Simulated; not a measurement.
# The vacancy V_P in BP (F-43m) at charge −1, part 2 of 2

How does the lattice of BP (F-43m) respond to V_P at charge −1, and which states lie at the filling edge? The model is a cell of 54 host atoms with 1 P taken out.

Plane-wave PAW DFT, r2SCAN; relaxation and single points of a defect supercell at fixed charge in a uniform background.

So far: The starting structure; Relaxing the atoms, r2SCAN.

**2. Relaxing the atoms, r2SCAN (continued)**

Level of this step: plane-wave PAW DFT, r2SCAN; relaxation of all atoms of a defect supercell at fixed charge in a uniform background; PAW set soft_1.

Relaxation path:

```
step  energy less that of the first step (eV)  largest force component (eV/Å)
   1                                   0.0000                          2.2057
   2                                  -1.6524                          1.0719
   3                                  -2.0122                          0.2925
   4                                  -2.0740                          0.2615
   5                                  -2.0849                          0.0206
   6                                  -2.0851                          0.0078
   7                                  -2.0851                          0.0014
```

The atoms that moved most (Å, from the sites as typed, ahead of the random displacement, the mean shift of all atoms taken out):

```
atom      dx      dy      dz  length
 B32  -0.044  -0.069   0.046   0.094
 B28  -0.044   0.046  -0.069   0.094
 B34   0.069   0.044   0.044   0.093
 P45  -0.012   0.030   0.030   0.044
 P51  -0.031   0.030   0.010   0.044
 P47  -0.031   0.010   0.030   0.044
 P27   0.004  -0.026  -0.026   0.037
 P21   0.024  -0.024  -0.006   0.035
```

The largest force component ends at 0.0014 eV/Å, within the tolerance of 0.02 eV/Å. The energy fell by 2.09 eV, counted from the randomly displaced start.

Neighbours of the ideal centre at the end:

```
atom  distance (Å)
 B16         1.942
 B28         2.023
 B32         2.025
 B34         2.026
 P45         3.119
 P27         3.120
 P47         3.120
 P21         3.121
 P51         3.121
 P25         3.122
  P4         3.137
  P8         3.138
  P6         3.140
 P11         3.141
 P13         3.142
 P15         3.142
```

**3. Single point**

This run also reports how far each state near the gap is spread, and the spin density at the nuclei.

Input file qm1_M2.point/input.yaml:

```yaml
crystal:
  checkpoint: "../qm1_M2.relax.run"
  host: checkpoint
total_charge: -1
basis:
  ecutwfc: 500
  xc_grid: 2
hamiltonian:
  xc: r2scan
  pseudopotentials: { kind: paw, paw: { folder: soft_1 } }
kpoints:
  mp_grid: { grid: [2, 2, 2], shift: [0.5, 0.5, 0.5] }
magnetization:
  spin_polarized: true
  initial_magnetization: 2
  spin_locking: { lock_magnetization: hard }
scf:
  occupations: { method: fixed }
  max_iter: 60
output:
  forces: true
  eigenvalues: true
  charged_corrections:
    epsilon: 9.31
    static_epsilon: 9.42
    defect_position: [0.25, 0.583333, 0.583333]
  eigenstates: { localisation: true }
  populations: true
  efg: {}
  band_densities: [{ bands: [v1, v1] }, { bands: [c1, c1] }]
  write_density: true
  write_potential: true
  volumetric_format: npy
  elf: true
checkpoint:
  read: "../qm1_M2.relax.run"
  write: "../qm1_M2.point.run"
  compress: false
  write_wavefunctions: false
  write_every: 100000
```

Started as:

```bash
$ dft run input.yaml --threads 4 --pin off --max-ram 7536MiB --backend cpu --events-out ev --progress --plain --runs-dir out
```

Numbers of over 12 decimals in the logs are rounded to 6 here.

The log of the run:

```text
[...]
crystal.checkpoint: the structure is that of <dir>, a `relax` run, at its step 7: its result, under r2scan at a charge of -1 e; 53 atoms read, 0 with a starting moment; crystal.structure_sha256 for this input is
[...]
Crystal: 53 atoms, lattice volume = 602.196 Å³
Basis set: ecut = 500 eV, 15353 PW (Γ), exchange–correlation on 144×144×144 points (8 copies of the dense FFT grid, shifted against one another)
Bands: 160, of which v1, the nominal top of the filled ones, is band 106 counted from 1 (105 counted from 0)
Symmetry: 1 space group operations
[...]
k-points: 4 of 8 (time reversal used)
[...]
Stability of the state it starts from, as read at its close in the collinear treatment: not read, because the mixer in use, unlike msr1, does not test its closes by its own steps (another_mixer); its run was given moments
Starting moments: Σ|m| = 2 μB on 53 of 53 sites; this step starts from the density that it was given
[...]
SCF iter   1: F=—  HF=-23974.420246 eV  |F-HF|=—  |Δ(HF+E_count)|=         —  Δρ=1.04e-6 (↑1.04e-6 ↓1.02e-6)  dr2=2.25e-8  dr2_τ=4.80e-11  dr2_m=3.25e-11  M=2.000 μB ∫|m|=2.831 μB  β_m=1.20  ethr=3.37e-11  ⟨swp⟩=3.0  Hψ=3003  notcnv=0
[...]
SCF iter   2: F=-23974.420246 eV  HF=-23974.420246 eV  |F-HF|=3.63e-9  |Δ(HF+E_count)|=   3.62e-9  Δρ=7.99e-7 (↑7.99e-7 ↓7.79e-7)  dr2=1.25e-8  dr2_τ=2.74e-11  dr2_m=1.80e-11  M=2.000 μB ∫|m|=2.831 μB  ethr=1.06e-11  ⟨swp⟩=8.5  Hψ=5823  notcnv=0
SCF 1 converged in 2 iterations: F = -23974.420246 eV  dr2 = 1.25e-8
[...]
this state was not tested for a lower state beside it, because the mixer in use, unlike msr1, does not test its closes by its own steps (another_mixer; see scf.mixing.algorithm and scf.lower_state_search)
SCF converged after 2 iterations
Magnetization: 2.0000 μB (107.0000 up, 105.0000 down)
Absolute magnetization: 2.8395 μB (∫|ρ↑−ρ↓|, with the PAW one-centre terms)
[...]
Per-site moments (μB) at R_I (Å): [(0.00223597, 0.798897), (-0.00190076, 0.798646), (0.00344204, 0.796620), [... 50 left out ...]
Free energy (F): -23974.420246 eV
[...]
Internal energy: -23974.420246 eV  (E = F + TS)
E sigma→0 (E₀):  -23974.420246 eV
Fermi energy:    10.651141 (↑ 10.712379, ↓ 9.147512) eV
[...]
--- Forces (eV/Å), atoms counted from 1 ---
  atom   1  B      0.00002452    -0.00005407     0.00002354
  atom   2  P     -0.00005344     0.00014436     0.00025582
  [... 13 atoms left out ...]
  atom  16  B     -0.00138313     0.00070439     0.00152875
  [... 4 atoms left out ...]
  atom  21  P      0.00049078    -0.00048541     0.00022788
  [... 3 atoms left out ...]
  atom  25  P      0.00015983     0.00083792    -0.00025521
  [... 1 atom left out ...]
  atom  27  P     -0.00029011    -0.00060984    -0.00050605
  atom  28  B     -0.00036020     0.00055550     0.00078767
  [... 3 atoms left out ...]
  atom  32  B      0.00072173     0.00035480    -0.00049525
  [... 1 atom left out ...]
  atom  34  B     -0.00071421     0.00026837     0.00015413
  [... 10 atoms left out ...]
  atom  45  P      0.00018175    -0.00042018    -0.00051623
  [... 1 atom left out ...]
  atom  47  P      0.00045293     0.00007284    -0.00042919
  [... 3 atoms left out ...]
  atom  51  P      0.00034597    -0.00035879    -0.00016429
  [... 2 atoms left out ...]
  max |Σ_I F_I| component: 4.32e-3 eV/Å
--- PAW observables at the nuclei: V_zz in 10²¹ V/m², potentials from the cell's mean, atoms counted from 1 ---
  [... 30 lines on atoms farther from the defect left out ...]
  atom  16  B  V_zz =    +1.456457   η = 0.0410   by run symmetry: allowed
            electrostatic potential = -325.908191 V   contact ρ = 485.603949 e/Å³   contact ρ_s (e/Å³): all electrons -0.243846, valence -0.334811
  [... 8 lines on atoms farther from the defect left out ...]
  atom  21  P  V_zz =    -1.280092   η = 0.6490   by run symmetry: allowed
[...]
atom  25  P  V_zz =    -1.281428   η = 0.6474   by run symmetry: allowed
[...]
atom  27  P  V_zz =    -1.316220   η = 0.9768   by run symmetry: allowed
[...]
atom  28  B  V_zz =    +0.453464   η = 0.1818   by run symmetry: allowed
[...]
atom  32  B  V_zz =    +0.453181   η = 0.1809   by run symmetry: allowed
[...]
atom  34  B  V_zz =    +0.552931   η = 0.1876   by run symmetry: allowed
[...]
atom  45  P  V_zz =    +0.963574   η = 0.4315   by run symmetry: allowed
[...]
atom  47  P  V_zz =    +0.927511   η = 0.9113   by run symmetry: allowed
[...]
atom  51  P  V_zz =    +0.927898   η = 0.9093   by run symmetry: allowed
[...]
--- Charged-cell corrections in eV (Makov–Payne, q = -1.000 e, ε = 9.310 of the electrons, 9.420 with the ions) ---
[...]
E_corr1          = +0.264504  (monopole, q²α_M/2εL)
  F Makov-Payne    = n/a  (the rows are of the electrons' constant alone; dft place-levels tells what screens the charge)
[...]
--- Band table (eV; the first three rows and the last of 8) ---
[...]
[... further k-points left out ...]
--- Löwdin populations: 53 sites ---
  site symbol       q [e]    m [muB]
     0      B      3.6782     0.0046
     1      P      4.2762    -0.0042
  [... 13 atoms left out ...]
    15      B      3.5695    -0.2875
  [... 4 atoms left out ...]
    20      P      4.2595    -0.0327
  [... 3 atoms left out ...]
    24      P      4.2594    -0.0327
  [... 1 atom left out ...]
    26      P      4.2587    -0.0315
    27      B      3.6499     0.6537
  [... 3 atoms left out ...]
    31      B      3.6500     0.6539
  [... 1 atom left out ...]
    33      B      3.6484     0.6165
  [... 10 atoms left out ...]
    44      P      4.2669     0.0212
  [... 1 atom left out ...]
    46      P      4.2662     0.0209
  [... 3 atoms left out ...]
    50      P      4.2662     0.0209
  [... 2 atoms left out ...]
  spilling = 0.009104 (of n_electrons = 212.000000)
--- Band densities, each state counted as filled ---
  window                                       electrons  max residual (eV)  cut levels
  bands: [v1, v1]                    1.000000 + 1.000000             2.7e-5           0
  bands: [c1, c1]                    1.000000 + 1.000000             1.5e-5           0
```

Run time: 55 s. Hardware: 4 threads of Arm Neoverse V2, shared host; peak memory 2.8 GiB; 3.6 min of CPU time.

From eigenstates.tsv, first k-point; energies on the run's zero. The participation number counts the atoms that a state is spread over, of 53; bands count from 0.

```
spin  band  energy (eV)  occupation  participation  largest share on  share
down    99        8.149        1.00           45.4               B16   0.04
down   100        8.161        1.00           46.0               B44   0.03
down   101        8.254        1.00           46.8               B16   0.04
down   102        8.492        1.00           12.8               B16   0.22
down   103        9.015        1.00           48.2                B9   0.03
down   104        9.037        1.00           48.2               B20   0.03
down   105       11.167        0.00           22.0               B16   0.14
down   106       11.309        0.00           51.2               P17   0.03
down   107       11.319        0.00           50.9               B34   0.03
down   108       11.509        0.00           41.8               B34   0.06
down   109       11.635        0.00           49.8               B34   0.03
  up   101        8.131        1.00           46.7               B52   0.03
  up   102        8.217        1.00           46.7                B9   0.04
  up   103        8.916        1.00           45.8                B9   0.03
  up   104        8.969        1.00           47.1                B9   0.03
  up   105       10.298        1.00            6.5               B34   0.36
  up   106       10.712        1.00            7.7               B28   0.25
  up   107       11.235        0.00           36.9               B16   0.11
  up   108       11.346        0.00           50.5               P17   0.03
  up   109       11.395        0.00           49.3               P29   0.03
  up   110       11.512        0.00           17.1               B16   0.21
  up   111       11.676        0.00           44.4               P23   0.03
```

Under r2SCAN at the first k-point of a 2×2×2 shifted mesh, the highest filled state is spin up, spread over 8 of 53 atoms, and the lowest empty one, 0.45 eV above it, is spin down, spread over 22 of 53 atoms.

Valence electrons by atom (Löwdin), nearest atoms first, with the excess over far atoms of the same element, which can also hold differences between inequivalent host sites (the log counts sites from 0):

```
atom  distance from the centre (Å)  electrons  excess
 B16                          1.94      3.570  -0.106
 B28                          2.02      3.650  -0.025
 B32                          2.03      3.650  -0.025
 B34                          2.03      3.648  -0.027
 P45                          3.12      4.267  -0.011
 P27                          3.12      4.259  -0.019
 P47                          3.12      4.266  -0.012
 P21                          3.12      4.259  -0.018
```

The largest moments in the atoms' spheres: B32 0.25, B28 0.25, B34 0.24, B16 -0.10, B18 0.04, B22 0.04 μB.

Contact couplings A = (2/3) μ0 ge μB gN μN ρs / (2S h), for each element's most abundant magnetic isotope:

```
atom  isotope  distance from the centre (Å)  contact spin density (e/Å³)  A (MHz)
 B28      11B                          2.02                         1.06    112.2
 B32      11B                          2.03                         1.05    112.1
 B34      11B                          2.03                         1.02    107.9
 P27      31P                          3.12                       -0.246    -33.0
 P25      31P                          3.12                       -0.241    -32.3
 P21      31P                          3.12                       -0.241    -32.3
 B16      11B                          1.94                       -0.244    -25.9
 B18      11B                          4.86                        0.242     25.8
 B22      11B                          4.86                        0.237     25.2
 B30      11B                          4.86                        0.237     25.2
```

Spin density in the ac plane at fractional y = 0.583, through the centre, with atoms of P within 0.45 Å of it.

Ten even steps from '0' (-0.07 e/Å³) to '9' (0.16 e/Å³), each cell a mean:
```
333333334333333333332222333
333333333333333333333333333
333333333333333333333333333
333333322333333333333333333
333333333333333333333333333
322233455333333333333333233
211123468633333333333333333
210012358974333233432233333
310012345775323333433233333
321112234555432333333223333
332222333344333333333333333
333333344433333333333333333
333333456543333333333333333
333333468975333333333333333
333333457986433333333333333
333333334555433333333333333
333333322333322333333333333
333333333333333333333333333
333333333333333333333333333
333333333333333233333333333
333333344333333333433333333
333333344433333333443333333
333333344433333333433333333
333333344433333333332223333
```
Columns run along a (9.5 Å), rows up along c (9.5 Å). Atoms in or near the plane, at fractional coordinates: P at (0.25, 0.25), P at (0.25, 0.91), P at (0.58, 0.25), P at (0.58, 0.58), P at (0.58, 0.92), P at (0.92, 0.25), P at (0.92, 0.58), P at (0.92, 0.91).

Electrostatic potential energy in the ac plane at fractional y = 0.583, through the centre, with atoms of P within 0.45 Å of it. With pseudopotentials it is smooth inside the atoms' cores, unlike the true potential.

Values in eV, 13 rows by 16 columns, each cell a mean:
```
  2   6  -6 -38 -31  -2   6   3 -31 -37 -13   5   6 -16 -38 -24
 -9  10   7 -21 -37 -19   8  10  -9 -34 -30   3  10   2 -29 -37
  2  11  13  10   0   0   8  11  10   3  -2   6  11  11   6  -3
 -2   7  13  14  11   2   4   7   5   7   2  -1   8   6   6   5
  2   5  12  14  14  10   6   1 -28 -26  -2   2   5 -14 -31 -13
 -6  10  13  14  14  14  13   8 -22 -39 -27   6  10  -5 -36 -38
 -3  10  13  14  14  14  14  13   7  -9 -11   5  11  10  -1 -15
  2   8  10  10  10   7  10  11   9   8   3   4   9   9   9   5
 -2   3  -3 -20  -7   2   2   2 -19 -13   1  -2   4 -10 -17  -1
  1   8  -2 -37 -38 -11   7   4 -30 -39 -22   6   8 -16 -40 -33
 -5  10  10  -5 -25 -14   8  11   1 -22 -21   4  11   7 -16 -27
  4  10  11  10   6   3   8  11  10   8   3   7  11  11   9   4
 -4   4   3  -3   4  -2   0   5  -4   1   2  -4   6   1  -1   4
```
Columns run along a (9.5 Å; values clipped at the 3rd and 97th percentile), rows up along c (9.5 Å). Atoms in or near the plane, at fractional coordinates: P at (0.25, 0.25), P at (0.25, 0.91), P at (0.58, 0.25), P at (0.58, 0.58), P at (0.58, 0.92), P at (0.92, 0.25), P at (0.92, 0.58), P at (0.92, 0.91).

Valence density in the ac plane at fractional y = 0.583, through the centre, with atoms of P within 0.45 Å of it. It is the smooth field of the valence electrons, not physical close to the nuclei.

Ten even steps from '_' (0.05 e/Å³) to '@' (0.87 e/Å³), each cell a mean:
```
##++++##@@##++%%@@**++++##@@##++%%@@##++++##@@##++%%@@
##==--==%%**..::####==--==%%**..::####==--==####..::##
**--::::--**==::++**--..::--**==::++**--..::--**==::==
##--..__..--**%%@@**--..__..--**%%%%**--..__..--**%%%%
##==..____..--##@@##==..____..--**%%##--..____..--##@@
##==::______..--****==::......::==****==::..__..::==**
**++--..______..--++++====------==++++++==----::--==++
**++--..________::==++**####**********++**********####
##++--..__________::--++%%@@**++%%@@**++++##@@##++##@@
##==::..____________..::==%%++..::##**==--==####....##
**==..__________________..==**==::++**--....--**==::==
**--..____________________..--**%%%%**--..__..--**%%%%
##==..__________..__________..--##%%**--..____..--**@@
**==::..__....::::::::....__..::==****==::..__..::==**
++++==----------========--------==++++++==----::--==++
**++**####****##****++**####****##****++**####****##**
**++++##@@**==%%@@##++**%%@@**==%%@@**++++##@@**++%%@@
##==--==##**..::####==--++%%**..::##**==--==%%**..::##
**--....--**==--++**--::::==**==--++**--..::--**==::++
**--..__..--**%%%%**--..__..--**%%%%**--..__..--**%%%%
##--..____..--**%%##--..____..--**%%**--..____..--**%%
**==::..__..::==****==::..__..::==****==::..__..::==**
++++==--::::--==++**++==----::--==++++++==--::::--==++
**++**********##****++****##****##****++**********##**
```
Columns run along a (9.5 Å), rows up along c (9.5 Å). Atoms in or near the plane, at fractional coordinates: P at (0.25, 0.25), P at (0.25, 0.91), P at (0.58, 0.25), P at (0.58, 0.58), P at (0.58, 0.92), P at (0.92, 0.25), P at (0.92, 0.58), P at (0.92, 0.91).

**4. Outcome**

```
charge                                                                 : −1
total moment                                                           : 2.00 μB, locked in the input
energy over the lowest state of this charge, uncorrected               : 0.11 eV
energy gained in the first finished relaxation of this state as set up : 2.09 eV, from the randomly displaced start
largest displacement from the ideal sites                              : 0.09 Å
atoms nearest to the centre                                            : B 1.94, B 2.02, B 2.03, B 2.03, P 3.12, P 3.12, P 3.12, P 3.12, P 3.12, P 3.12, P 3.14, P 3.14, P 3.14, P 3.14 Å
highest filled state at the first k-point                              : spin up, spread over 8 of 53 atoms
lowest empty state at the first k-point                                : 0.45 eV above it, spin down, spread over 22 of 53 atoms
largest contact hyperfine coupling                                     : 112 MHz (11B, B28)
```

What this shows: At charge −1 the cell relaxes by 2.09 eV from its start (a figure that depends in part on that start) in its first finished relaxation; after the last one (r2SCAN) atoms stand up to 0.09 Å from the ideal sites; at the first k-point the highest filled state is spread over 8 of 53 atoms and the lowest empty one lies 0.45 eV above it. Another run of this charge, with another spin or start, lies 0.11 eV lower under r2SCAN at a 2×2×2 shifted mesh, a margin that sampling or further relaxation can turn. The energy fell by 2.085 eV from the randomly displaced start; against the sites as typed, B32 ends farthest off, by 0.09 Å, once the mean shift is taken out. Keep in mind: r2SCAN makes the gap too small and tends to spread out bound carriers.

[Logs are printed without paths, hosts, clocks, repeated set-up lines and the standing remarks that a program may print on its own settings, such as how far it seeks lower states.]

[Hosts, paths, dates, database ids (printed as entryN), source tags and the programs' standing remarks are cut or masked in the printed files.]

[A defect's name tells the site on which it was built; relaxed atoms can leave that site.]

[For some hosts the program warned that the k-mesh of the response run may be too coarse for force constants and the static dielectric constant; such warnings are not shown here.]
